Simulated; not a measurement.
# CaHBr (layers cut from the bulk crystal): band gap by G0W0 on PBEsol

Wanted: the gap of CaHBr (layers cut from the bulk crystal) with a many-body correction, and the time that it takes.

Main program and level: unnamed code; PBEsol, then G0W0 on it, plane waves, PAW.

## (1) Set-up

The cell holds 6 atoms: 2 Br, 2 Ca and 2 H. Its edges and angles: a = 3.858 Å, b = 3.858 Å, c = 37.600 Å, α = 90.0°, β = 90.0°, γ = 90.0°. It derives from CaHBr. Vacuum lies along c.

Structure file:

```cif
data_structure
_symmetry_space_group_name_H-M 'P 1'
_symmetry_Int_Tables_number 1
_cell_length_a 3.8580
_cell_length_b 3.8580
_cell_length_c 37.6000
_cell_angle_alpha 90.000
_cell_angle_beta 90.000
_cell_angle_gamma 90.000
_cell_volume 559.64
loop_
_atom_site_label
_atom_site_type_symbol
_atom_site_fract_x
_atom_site_fract_y
_atom_site_fract_z
_atom_site_occupancy
Br1 Br 0.00000 0.50000 0.43057 1
Ca2 Ca 0.50000 0.00000 0.47054 1
H3 H 0.50000 0.50000 0.50000 1
H4 H 0.00000 0.00000 0.50000 1
Ca5 Ca 0.00000 0.50000 0.52946 1
Br6 Br 0.50000 0.00000 0.56943 1
```

The start is a generated structure, not a measured one. At the settings of the band run the largest force is still 0.06 eV/Å. The Coulomb interaction is cut off across the vacuum.

The logs state that the PAW files were generated under PBE.

## (2) Relaxing the structure

The structure is relaxed first.

This step: DFT, PBEsol-D3(BJ), plane waves, PAW; PAW set soft_1.

Input file input.yaml:

```yaml
crystal:
  lattice:
    - [3.858, 0.0, 0.0]
    - [0.0, 3.858, 0.0]
    - [0.0, 0.0, 37.6]
  atoms:
    - { symbol: Br, position: [0.0, 0.5, 0.4305683489] }
    - { symbol: Ca, position: [0.5, 0.0, 0.4705441511] }
    - { symbol: H, position: [0.5, 0.5, 0.5] }
    - { symbol: H, position: [0.0, 0.0, 0.5] }
    - { symbol: Ca, position: [0.0, 0.5, 0.5294558489] }
    - { symbol: Br, position: [0.5, 0.0, 0.5694316511] }
  periodic: [true, true, false]
kpoints:
  mp_grid: { grid: [6, 6, 1] }
hamiltonian:
  xc: pbesol
  dispersion: d3bj
  pseudopotentials: { kind: paw, paw: { folder: soft_1 }, xc_functional: pbe }
scf:
  occupations: { method: fermi_dirac, width: 0.02 }
relax:
  f_tol: 0.01
  max_steps: 100
  cell: {}
output:
  write_density: true
  write_potential: true
  elf: true
  volumetric_format: npy
```

On the command line:

```
$ dft run input.yaml --threads 2 --pin off --max-ram 92160MiB --backend cuda --events-out ev --progress --plain --runs-dir out --devices 1 --max-vram 13GiB
```

Numbers of over 12 decimals in the logs are rounded to 6 here.

The program printed:

```text
GPUs: using 1 of 1 available (devices: 1).
Engine: dft, x86_64-unknown-linux-gnu
Pseudopotentials: kind: paw
Pseudopotential: Br, paw, valence charge 7, recommended cutoff 420 eV (normal), soft_1/Br.paw
Pseudopotential: Ca, paw, valence charge 10, recommended cutoff 420 eV (normal), soft_1/Ca.paw
Pseudopotential: H, paw, valence charge 1, recommended cutoff 420 eV (normal), soft_1/H.paw
Functional definition: PBEsol
  exchange = pbesol_x
  correlation = pbesol_c
device memory: the entry about to start is reckoned to put 2.2 GiB on a device that reports 49.9 GiB free (of which the cap on the GPU budget leaves the run 13.0 GiB)
GPU FFT provider: cuFFT
GPU libraries: cuBLAS 13.8.2, cuFFT 12.4.0, cuSOLVER 12.3.4
Crystal: 6 atoms, lattice volume = 559.645 Å³
Basis set: ecut = 420 eV, 11029 PW (Γ), exchange–correlation on 54×54×512 points (8 copies of the dense FFT grid, shifted against one another)
Bands: 24, of which v1, the nominal top of the filled ones, is band 18 counted from 1 (17 counted from 0)
Symmetry: 16 space group operations
Space group: P4/nmm (ITA 129), of the structure as read, at distance tolerance 8.2e-5 Å
k-points: 10 of 36
Non-local potential: Br, projectors of the file, l = 0: 2, l = 1: 2, l = 2: 2
Non-local potential: Ca, projectors of the file, l = 0: 3, l = 1: 2, l = 2: 2
Non-local potential: H, projectors of the file, l = 0: 2, l = 1: 1
PAW form: soft (Blöchl's): semilocal exchange-correlation on the pseudo side does not see the compensation charge
PAW frozen core: Br, regenerated for the run's functional, and the local potential with it (the file was generated under x = pbe(κ = 0.804, μ = 0.219515), c = pbe(β = 0.066725))
PAW frozen core: Ca, regenerated for the run's functional, and the local potential with it (the file was generated under x = pbe(κ = 0.804, μ = 0.219515), c = pbe(β = 0.066725))
PAW one-centre angular grid: Br, 110 points (default); XC on 64 Gauss nodes
PAW one-centre angular grid: Ca, 110 points (default); XC on 64 Gauss nodes
PAW one-centre angular grid: H, 110 points (default); XC on 64 Gauss nodes
Initial density: superposition of atomic densities (neutral atoms: chi_scale 0, normalization atom)
Initial wavefunctions: pseudopotential atomic-orbital guess
GPU buffer pool allocated for 186624 grid points (all kernels)
GPU transforms: local potential and band sums: pruned to the plane-wave sphere, on 25×25×250
Functional: x = pbesol(κ = 0.804, μ = 0.123457), c = pbesol(β = 0.046)
SCF iter   1: F=—  HF=-9101.759733 eV  |F-HF|=—  |Δ(HF+E_count)|=         —  Δρ=2.02e-2  dr2=3.95e0  ethr=3.10e-3  ⟨swp⟩=27.8  Hψ=3350  notcnv=0
preconditioner: auto → Resta (q_TF=auto, 1.727 Å⁻¹)  ε∞=1.6  [insulator: Δε(μ)=3.842 eV  Ē_g=8.889 eV  σ=0.020 eV  W_gap=1.00  n_scr=48 (ndim 8)  ℏωp=7.0 eV  f_vac=0.753  D(μ)=0.00/eV (n_scr^D=0)  ε∞_Penn≈1.6  vacuum switching on, ρ_ref=5.7e-3 e/Å³]
SCF iter   2: F=—  HF=-9100.671353 eV  |F-HF|=—  |Δ(HF+E_count)|=    1.09e0  Δρ=7.73e-3  dr2=4.97e-1  ethr=3.10e-3  ⟨swp⟩=3.9  Hψ=495  notcnv=0  defer=20
SCF iter   3: F=—  HF=-9100.567846 eV  |F-HF|=—  |Δ(HF+E_count)|=   1.04e-1  Δρ=2.59e-3  dr2=5.82e-2  ethr=1.38e-3  ⟨swp⟩=2.8  Hψ=470  notcnv=0  defer=20
SCF iter   4: F=—  HF=-9100.568339 eV  |F-HF|=—  |Δ(HF+E_count)|=   4.93e-4  Δρ=9.11e-4  dr2=3.03e-3  ethr=1.62e-4  ⟨swp⟩=3.7  Hψ=514  notcnv=0  defer=20
SCF iter   5: F=—  HF=-9100.571589 eV  |F-HF|=—  |Δ(HF+E_count)|=   3.25e-3  Δρ=1.69e-4  dr2=2.07e-4  ethr=8.41e-6  ⟨swp⟩=3.2  Hψ=579  notcnv=0  defer=20
SCF iter   6: F=—  HF=-9100.571644 eV  |F-HF|=—  |Δ(HF+E_count)|=   5.58e-5  Δρ=2.77e-5  dr2=5.13e-6  ethr=5.76e-7  ⟨swp⟩=2.6  Hψ=439  notcnv=0  defer=20
SCF iter   7: F=—  HF=-9100.571466 eV  |F-HF|=—  |Δ(HF+E_count)|=   1.79e-4  Δρ=9.12e-6  dr2=6.59e-7  ethr=1.43e-8  ⟨swp⟩=3.0  Hψ=469  notcnv=0  defer=20
SCF iter   8: F=-9100.571467 eV  HF=-9100.571467 eV  |F-HF|=1.75e-8  |Δ(HF+E_count)|=   8.08e-7  Δρ=1.87e-6  dr2=2.07e-8  ethr=2.78e-10  ⟨swp⟩=13.5  Hψ=2113  notcnv=0
SCF 1 converged in 8 iterations: F = -9100.571467 eV  dr2 = 2.07e-8
  greatest PAW one-centre occupation: 0.995 electrons in one spin orbital (limit 2), on the Ca atom at site 4 (counted from 0), in its partial waves of l = 0
relax step   1: F+E_penalty+E_count = -9100.57146676 eV  Δ(F+E_penalty+E_count) = +0.000e0 eV  max|allowed force component| = 1.044e0 eV/Å  Δτ_max = 0.0000 Å  P = -2.013 N/m  Ω = 559.645 Å³  fix = [c, alpha, beta]  reactions: c -0.000 N/m  (8 SCF iters, dr2 threshold 1.00e-7 eV, accepted)
[...]
relax step   2: F+E_penalty+E_count = -9100.73937816 eV  Δ(F+E_penalty+E_count) = -1.679e-1 eV  max|allowed force component| = 4.397e-1 eV/Å  Δτ_max = 0.1950 Å  P = -2.088 N/m  Ω = 555.445 Å³  energy of the carried Pulay correction = +1.480e-4 eV  fix = [c, alpha, beta]  reactions: c -0.000 N/m  (6 SCF iters, dr2 threshold 6.00e-7 eV, accepted)
[...]
relax step   3: F+E_penalty+E_count = -9100.80585309 eV  Δ(F+E_penalty+E_count) = -6.647e-2 eV  max|allowed force component| = 5.810e-2 eV/Å  Δτ_max = 0.0468 Å  P = -1.346 N/m  Ω = 542.204 Å³  energy of the carried Pulay correction = +6.221e-4 eV  fix = [c, alpha, beta]  reactions: c -0.000 N/m  (5 SCF iters, dr2 threshold 6.00e-7 eV, accepted)
[...]
relax step   4: F+E_penalty+E_count = -9100.82763950 eV  Δ(F+E_penalty+E_count) = -2.179e-2 eV  max|allowed force component| = 4.870e-2 eV/Å  Δτ_max = 0.0494 Å  P = -0.139 N/m  Ω = 524.378 Å³  energy of the carried Pulay correction = +1.279e-3 eV  fix = [c, alpha, beta]  reactions: c -0.000 N/m  (5 SCF iters, dr2 threshold 6.00e-7 eV, accepted)
[...]
relax step   5: F+E_penalty+E_count = -9100.82818750 eV  Δ(F+E_penalty+E_count) = -5.480e-4 eV  max|allowed force component| = 5.739e-3 eV/Å  Δτ_max = 0.0060 Å  P = -0.018 N/m  Ω = 523.048 Å³  energy of the carried Pulay correction = +1.329e-3 eV  fix = [c, alpha, beta]  reactions: c -0.000 N/m  (5 SCF iters, dr2 threshold 1.48e-7 eV, accepted)
[...]
relax step   6: F+E_penalty+E_count = -9100.82706393 eV  Δ(F+E_penalty+E_count) = +1.124e-3 eV  max|allowed force component| = 5.680e-3 eV/Å  Δτ_max = 0.0000 Å  P = -0.024 N/m  Ω = 523.048 Å³  fix = [c, alpha, beta]  reactions: c -0.000 N/m  stress off target by 2.43e-2 N/m on what of the cell is left free  SCF on the basis re-selected at this cell (its energy is not comparable with the rows above)  (5 SCF iters)
basis re-selected at this cell: Δ(F+E_penalty+E_count) = +1.124e-3 eV, ΔP = -0.007 N/m vs the last step (what re-selecting the basis moved, of the pressure what is left beyond the Pulay correction that the steps carried, after the strain that the cell walked since its last selection, with what the two solves' SCF thresholds leave and, on support functions, any second-order correction that the steps lacked; it is no measure of the basis error at this ecutwfc). The dense FFT grid was sized anew with the basis: this SCF ran on 25×25×256 points, the steps before it on 27×27×256, so part of this shift can come from that change (see relax.cell in the input reference). [rest of the remark cut]
SCF converged after 5 iterations
Free energy (F): -9100.827064 eV
Harris-Foulkes:  -9100.827064 eV  (|F-HF|=7.09e-11)
Internal energy: -9100.827064 eV  (E = F + TS)
E sigma→0 (E₀):  -9100.827064 eV
Fermi energy:    -4.727432 eV
--- Per-component energies (eV) ---
  E_band       = -708.364787
  E_kinetic    = 802.097625
  E_local      = -61999.326294  (includes V_loc(G=0)·N_el)
  E_nonlocal   = 286.895370
  E_hartree    = 30459.805657
  E_xc         = -663.480514
  E_vxc        = -560.766453  (∫ρ·V_xc dr)
  E_paw        = -6226.256356  (= ΣΔE_a)
  E_vpaw       = -156.874202  (= ΣTr[D̂ρ^β])
  E_aug_tail   = -0.001873  (compensation charges beyond the density's cutoff)
  E_ewald      = 28239.937180
  E_disp       = -0.919990  (pairwise vdW)
  E_core_change = 0.422131  (= ΣΔE_core)
  E_smearing   = -0.000000  (= −TS)
  E_closure    = 0.000000  (closes the sum)
  Σ components = -9100.827064   (vs F -9100.827064, Δ=0.00e0)
--- Forces (eV/Å), atoms counted from 1 ---
  atom   1  Br    -0.00000000     0.00000000     0.00568017
  atom   2  Ca    -0.00000000    -0.00000000    -0.00201772
  atom   3  H      0.00000000    -0.00000000    -0.00000000
  atom   4  H     -0.00000000     0.00000000     0.00000000
  atom   5  Ca     0.00000000     0.00000000     0.00201772
  atom   6  Br     0.00000000    -0.00000000    -0.00568017
  max |Σ_I F_I| component: 8.67e-19 eV/Å
--- 2D stress c σ (N/m, compression-positive) ---
       -0.024283      -0.000000       0.000000
       -0.000000      -0.024283       0.000000
        0.000000       0.000000      -0.000000
  P = ½ c Tr σ = -0.0243 N/m
--- Band table (eV; the first three rows and the last of 10) ---
  k-point 0: bands = [... 14 lower, -7.5238, -7.5238, -7.2862, -6.7739, -2.6971, -1.9634 (-1.9634°), -1.3211, -1.1284, ... 2 higher]
  k-point 1: bands = [... 14 lower, -7.5327, -7.5124, -7.1387, -6.7976, -2.2915, -1.9247, -1.5804 (-1.5804°), -1.3129 (-1.3129°), ... 2 higher]
  k-point 2: bands = [... 14 lower, -7.5193, -7.4994, -7.1388, -7.1348, -2.1465, -1.9412, -1.3954, -0.9661, ... 2 higher]
  k-point 9: bands = [... 14 lower, -8.1685, -8.1685, -7.6923, -7.6923, -2.1715, -2.1715, -0.4719, -0.4719, ... 2 higher]
  ° read free of the cell's end (the report's vacuum.weakly_bound_levels)
--- Relaxed structure (5 steps of the walk, 5 accepted, 1 SCFs on fresh bases) ---
  F+E_penalty+E_count = -9100.82706393 eV   max|allowed force component| = 5.680e-3 eV/Å   (the final SCF, on the basis selected at the relaxed cell)
  cell:  # Å, volume = 523.0478 Å³
    - [3.729724, 0, 0]
    - [0, 3.729724, 0]
    - [0, 0, 37.6]
  atoms:
    - { symbol: Br, position: [0, 0.500000, 0.430257] }
    - { symbol: Ca, position: [0.500000, 0, 0.466034] }
    - { symbol: H, position: [0.500000, 0.500000, 0.5] }
    - { symbol: H, position: [0, 0, 0.5] }
    - { symbol: Ca, position: [0, 0.500000, 0.533966] }
    - { symbol: Br, position: [0.500000, 0, 0.569743] }
```

Run time: 14 s. Hardware: 1 × NVIDIA H100 80GB HBM3 (shared by 6 runs) with 2 threads of AMD EPYC 7R13 (Zen 3), shared host; peak memory 1 GiB; 14 s of CPU time.

Relaxation path:

| step | energy less that of the first step (eV) | largest force component (eV/Å) | volume (Å³) |
| --- | --- | --- | --- |
| 1 | 0.0000 | 1.0442 | 559.64 |
| 2 | -0.1679 | 0.4397 | 555.45 |
| 3 | -0.2344 | 0.0581 | 542.20 |
| 4 | -0.2562 | 0.0487 | 524.38 |
| 5 | -0.2567 | 0.0057 | 523.05 |
| 6* | -0.2556 | 0.0057 | 523.05 |

Relaxation steps marked * repeat the geometry before them on a plane-wave basis chosen anew for their cell, so energy and pressure can jump there.

Forces are held to the 16 operations that the run works with; a distortion that breaks them can't arise in this run.

| cell as run | before | after | change |
| --- | --- | --- | --- |
| a (Å) | 3.858 | 3.730 | -3.3 % |
| b (Å) | 3.858 | 3.730 | -3.3 % |

The atoms that moved most (Å, along periodic axes as changes of fractional coordinates times the final cell, across vacuum about the mean position):

```
atom     dx     dy      dz  length
 Ca5  0.000  0.000   0.170   0.170
 Ca2  0.000  0.000  -0.170   0.170
 Br6  0.000  0.000   0.012   0.012
 Br1  0.000  0.000  -0.012   0.012
```

The relaxed structure:

```xyz
6
Lattice="3.7297 0.0000 0.0000 0.0000 3.7297 0.0000 0.0000 0.0000 37.6000" Properties=species:S:1:pos:R:3
Br    0.0000    1.8649   16.1777
Ca    1.8649    0.0000   17.5229
H     1.8649    1.8649   18.8000
H     0.0000    0.0000   18.8000
Ca    0.0000    1.8649   20.0771
Br    1.8649    0.0000   21.4223
```

The program's warnings for this run: band table not solved further.

## (3) The PBEsol band structure

Levels along a band path and on the mesh show where this functional puts the band edges.

This step: DFT, PBEsol, plane waves, PAW; PAW set soft_1.

The cell differs from the one that the last finished run ended in (c 37.600 → 33.700 Å).

Input file input.yaml:

```yaml
crystal:
  lattice:
    - [3.7297244495, 0.0, 0.0]
    - [0.0, 3.7297244495, 0.0]
    - [0.0, 0.0, 33.7]
  atoms:
    - { symbol: Br, position: [0.0, 0.5, 0.4221860455] }
    - { symbol: Ca, position: [0.5, 0.0, 0.4621029006] }
    - { symbol: H, position: [0.5, 0.5, 0.5] }
    - { symbol: H, position: [0.0, 0.0, 0.5] }
    - { symbol: Ca, position: [0.0, 0.5, 0.5378970994] }
    - { symbol: Br, position: [0.5, 0.0, 0.5778139545] }
  periodic: [true, true, false]
kpoints:
  mp_grid: { grid: [6, 6, 1] }
  band_path:
    path: [[0, 0, 0], [0.5, 0, 0], [0.5, 0.5, 0], [0, 0.5, 0], [0, 0, 0]]
    npoints: 10
hamiltonian:
  xc: pbesol
  pseudopotentials: { kind: paw, paw: { folder: soft_1 }, xc_functional: pbe }
scf:
  occupations: { method: fermi_dirac, width: 0.02 }
  n_extra_bands: 6
output:
  eigenvalues: true
  forces: true
  stress: true
  write_density: true
  write_potential: true
  elf: true
  volumetric_format: npy
```

The program printed:

```text
[...]
GPUs: using 1 of 1 available (devices: 1).
[...]
GPU FFT provider: cuFFT
GPU libraries: cuBLAS 13.8.2, cuFFT 12.4.0, cuSOLVER 12.3.4
Crystal: 6 atoms, lattice volume = 468.795 Å³
Basis set: ecut = 420 eV, 9161 PW (Γ), exchange–correlation on 50×50×480 points (8 copies of the dense FFT grid, shifted against one another)
Bands: 24, of which v1, the nominal top of the filled ones, is band 18 counted from 1 (17 counted from 0)
Symmetry: 16 space group operations
[...]
k-points: 10 of 36
[...]
GPU buffer pool allocated for 150000 grid points (all kernels)
[...]
SCF iter   1: F=—  HF=-9101.199070 eV  |F-HF|=—  |Δ(HF+E_count)|=         —  Δρ=2.14e-2  dr2=4.48e0  ethr=3.10e-3  ⟨swp⟩=25.1  Hψ=3241  notcnv=0
[...]
SCF iter   8: F=-9099.907074 eV  HF=-9099.907074 eV  |F-HF|=8.87e-9  |Δ(HF+E_count)|=   7.73e-7  Δρ=1.79e-6  dr2=1.66e-8  ethr=2.78e-10  ⟨swp⟩=26.9  Hψ=2869  notcnv=0
SCF 1 converged in 8 iterations: F = -9099.907074 eV  dr2 = 1.66e-8
[...]
NSCF: frozen V_eff on 41 k-points
SCF converged after 8 iterations
Free energy (F): -9099.907074 eV
[...]
Internal energy: -9099.907074 eV  (E = F + TS)
E sigma→0 (E₀):  -9099.907074 eV
Fermi energy:    -4.727496 eV
[...]
--- Forces (eV/Å), atoms counted from 1 ---
  atom   1  Br    -0.00000000     0.00000000    -0.05743869
  atom   2  Ca    -0.00000000    -0.00000000    -0.04337727
  atom   3  H      0.00000000     0.00000000    -0.00000000
  atom   4  H      0.00000000     0.00000000     0.00000000
  atom   5  Ca    -0.00000000     0.00000000     0.04337727
  atom   6  Br    -0.00000000     0.00000000     0.05743869
  max |Σ_I F_I| component: 6.94e-18 eV/Å
--- 2D stress c σ (N/m, compression-positive) ---
        1.115630       0.000000       0.000000
        0.000000       1.115630       0.000000
        0.000000       0.000000       0.000000
  P = ½ c Tr σ = 1.1156 N/m
--- Band table (eV; the first three rows and the last of 10) ---
  k-point 0: bands = [... 14 lower, -7.5239, -7.5239, -7.2863, -6.7739, -2.6972, -1.9634 (-1.9634°), -1.3212, -1.1285, ... 2 higher]
  k-point 1: bands = [... 14 lower, -7.5328, -7.5125, -7.1388, -6.7977, -2.2916, -1.9247, -1.5805 (-1.5805°), -1.3129 (-1.3129°), ... 2 higher]
  k-point 2: bands = [... 14 lower, -7.5194, -7.4995, -7.1389, -7.1349, -2.1466, -1.9413, -1.3954, -0.9662, ... 2 higher]
  k-point 9: bands = [... 14 lower, -8.1686, -8.1686, -7.6924, -7.6924, -2.1716, -2.1716, -0.4720, -0.4720, ... 2 higher]
  ° read free of the cell's end (the report's vacuum.weakly_bound_levels)
```

It took 7.5 s on 1 × NVIDIA H100 80GB HBM3 (shared by 6 runs) with 2 threads; peak memory 1.1 GiB; 7.7 s of CPU time.

The column dr2 measures how far the density is from self-consistency, as an energy; F and HF (Harris–Foulkes) agree once it is small.

Numbers from this step:

```
filled bands                    : 18
gap                             : 4.062 eV
valence top at                  : k = (0.100, 0.000, 0.000)
conduction bottom at            : Γ
least direct gap                : 4.077 eV
cell height                     : 33.7 Å
thickness between outer atoms   : 5.245 Å
ionisation potential (top face) : 6.759 eV
electron affinity (top face)    : 2.697 eV
```

Over mesh and path the gap is 4.062 eV, from k = (0.100, 0.000, 0.000) to k = Γ. The least direct gap found is 4.077 eV, at k = Γ. On the 6×6×1 mesh alone the same run gives 4.077 eV, so that mesh misses an edge of PBEsol: 4.077 − 4.062 = +0.015 eV.

The electronic bands at the labelled points (eV, zero at the top of the highest nominally filled band):

```csv
point,band 15,band 16,band 17,band 18,band 19,band 20,band 21,band 22
Γ,-0.76,-0.76,-0.53,-0.01,4.06,4.80,5.44,5.63
halfway,-0.77,-0.74,-0.36,-0.18,4.67,4.70,5.35,5.46
X,-0.75,-0.75,-0.51,-0.51,4.68,4.68,5.78,5.78
halfway,-1.65,-1.65,-0.66,-0.66,4.97,4.97,5.74,5.74
S,-1.41,-1.41,-0.93,-0.93,4.59,4.59,6.29,6.29
halfway,-1.65,-1.65,-0.66,-0.66,4.97,4.97,5.74,5.74
Y,-0.75,-0.75,-0.51,-0.51,4.68,4.68,5.78,5.78
halfway,-0.77,-0.74,-0.36,-0.18,4.67,4.70,5.35,5.46
Γ,-0.76,-0.76,-0.53,-0.01,4.06,4.80,5.44,5.63
```

Valence density in the ca plane at fractional y = 0.000, with atoms of Ca and H and Br within 0.2 Å of it. It is the smooth field of the valence electrons, not physical close to the nuclei.

Ten steps, logarithmic in the rise over the least value, from '0' (0.0 e/Å³) to '9' (6.3 e/Å³), each cell a mean:
```
00000000000000000001111112355421112211000000
00000000000000000000111222333221233332100000
00000000000000000000013565322112345554210000
00000000000000000000025898621112466565310000
00000000000000000000037999731113464156310000
00000000000000000000026899631112465465310000
00000000000000000000014677421112356664210000
00000000000000000000112343332211244443100000
00000000000000000001111112344321122221000000
00000000000000000001111112466421111110000000
```
Columns run along c (16.0 Å, from fractional 0.20 to 0.68 of the cell), rows up along a (3.7 Å). Atoms in or near the plane, at fractional coordinates: Ca at (0.46, 0.50), H at (0.50, 0.00), Br at (0.58, 0.50).

ELF in the ca plane at fractional y = 0.000, with atoms of Ca and H and Br within 0.2 Å of it. It is the smooth field of the valence electrons, not physical close to the nuclei.

Values in units of 1e-1, 6 rows by 16 columns, each cell a mean:
```
0.0 0.0 0.0 0.0 0.1 0.4 0.6 1.3 8.9 7.0 2.3 4.2 2.2 0.3 0.0 0.0
0.0 0.0 0.0 0.0 0.0 0.2 1.3 5.5 3.1 2.6 6.5 8.4 7.1 2.1 0.1 0.0
0.0 0.0 0.0 0.0 0.0 0.1 4.0 8.3 3.9 1.3 7.6 3.1 8.4 3.4 0.3 0.0
0.0 0.0 0.0 0.0 0.0 0.1 3.4 8.3 3.3 1.2 7.6 5.2 8.2 3.1 0.2 0.0
0.0 0.0 0.0 0.0 0.0 0.3 0.7 3.1 4.7 4.1 5.3 8.1 6.0 1.4 0.1 0.0
0.0 0.0 0.0 0.0 0.1 0.4 0.7 2.0 9.7 7.7 1.3 2.2 0.9 0.1 0.0 0.0
```
Columns run along c (16.0 Å, from fractional 0.24 to 0.72 of the cell), rows up along a (3.7 Å). Atoms in or near the plane, at fractional coordinates: Ca at (0.46, 0.50), H at (0.50, 0.00), Br at (0.58, 0.50).

(Part 1 of 2 ends here.)

[Paths, hosts, dates, memory and timing lines, banners, echoed tables and standing remarks are left out of the program output.]

[Logs are printed without paths, hosts, clocks, repeated set-up lines and the standing remarks that a program may print on its own settings, such as how far it seeks lower states.]

[Runs of the session that timed out or met a known fault of the program may be left out.]

[Cells called generated may have been cut or substituted from an entry of the Crystallography Open Database or the Materials Project.]

[Hosts, paths, dates, database ids (printed as entryN), source tags and the programs' standing remarks are cut or masked in the printed files.]
